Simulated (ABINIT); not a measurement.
An input for ABINIT 10.8.3 (Si3NiP4 (I-42m)):

```
acell 3*1.0 Angstrom
rprim 
  -2.579900000000 2.579900000000 5.175000000000
  2.579900000000 -2.579900000000 5.175000000000
  2.579900000000 2.579900000000 -5.175000000000
ntypat 3
znucl 14 28 15
natom 8
typat 1 1 1 2 3 3 3 3
xred 
  0.500000000000 0.500000000000 0.000000000000
  0.250000000000 0.750000000000 0.500000000000
  0.750000000000 0.250000000000 0.500000000000
  0.000000000000 0.000000000000 0.000000000000
  0.638600000000 0.124200000000 0.000000000000
  0.875800000000 0.875800000000 0.514400000000
  0.124200000000 0.638600000000 0.000000000000
  0.361400000000 0.361400000000 0.485600000000
pp_dirpath "pseudos"
pseudos "Si.upf, Ni.upf, P.upf"
ecut 45
iscf -2
irdden 1
kptopt 0
nkpt 40
kpt 
  0.00000000 0.00000000 0.00000000
  0.00000000 0.00000000 0.12500000
  0.00000000 0.00000000 0.25000000
  0.00000000 0.00000000 0.37500000
  0.00000000 0.00000000 0.50000000
  0.06250000 0.06250000 0.43750000
  0.12500000 0.12500000 0.37500000
  0.18750000 0.18750000 0.31250000
  0.25000000 0.25000000 0.25000000
  0.18750000 0.31250000 0.18750000
  0.12500000 0.37500000 0.12500000
  0.06250000 0.43750000 0.06250000
  0.00000000 0.50000000 0.00000000
  0.00000000 0.37500000 0.00000000
  0.00000000 0.25000000 0.00000000
  0.00000000 0.12500000 0.00000000
  0.00000000 0.00000000 0.00000000
  0.12500000 0.12500000 -0.12500000
  0.25000000 0.25000000 -0.25000000
  0.37500000 0.37500000 -0.37500000
  0.50000000 0.50000000 -0.50000000
  0.45303335 0.54696665 -0.45303335
  0.40606670 0.59393330 -0.40606670
  0.35910004 0.64089996 -0.35910004
  0.31213339 0.68786661 -0.31213339
  -0.31213339 0.31213339 0.31213339
  -0.23410004 0.23410004 0.23410004
  -0.15606670 0.15606670 0.15606670
  -0.07803335 0.07803335 0.07803335
  0.00000000 0.00000000 0.00000000
  -0.00000000 0.00000000 0.50000000
  -0.03106669 0.03106669 0.50000000
  -0.06213339 0.06213339 0.50000000
  -0.09320008 0.09320008 0.50000000
  -0.12426678 0.12426678 0.50000000
  0.50000000 0.50000000 -0.12426678
  0.50000000 0.50000000 -0.21820008
  0.50000000 0.50000000 -0.31213339
  0.50000000 0.50000000 -0.40606670
  0.50000000 0.50000000 -0.50000000
istwfk *1
nband 32
nbdbuf 2
tolwfr 1e-08
nstep 40
prtwf 0
prtvol 0
indata_prefix "in"
outdata_prefix "out"
tmpdata_prefix "tmp"
```

```sh
OMP_NUM_THREADS=1 mpirun -n 4 abinit run.abi > log
```

Q: How long will it take on 4 MPI ranks of Arm Neoverse V2, shared host, and how much memory?

It took 2.9 min; on shared hardware allow 88 s to 5.9 min. Peak host memory was 0.71 GiB.

[Paths, hosts, dates, memory and timing lines, banners, echoed tables and standing remarks are left out of the program output.]

[Logs are printed without paths, hosts, clocks, repeated set-up lines and the standing remarks that a program may print on its own settings, such as how far it seeks lower states.]

[Runs of the session that timed out or met a known fault of the program may be left out.]

[Hosts, paths, dates, database ids (printed as entryN), source tags and the programs' standing remarks are cut or masked in the printed files.]

[G0W0 gaps are taken among the corrected bands and points alone; a level outside them can change the order at an edge.]

[Where the unnamed code stands beside ABINIT at settings called matched, ABINIT's density can come from a denser mesh and the files from another edition; pairs whose starting gaps differed by over 0.03 eV were left out, so agreement reads better than it is.]
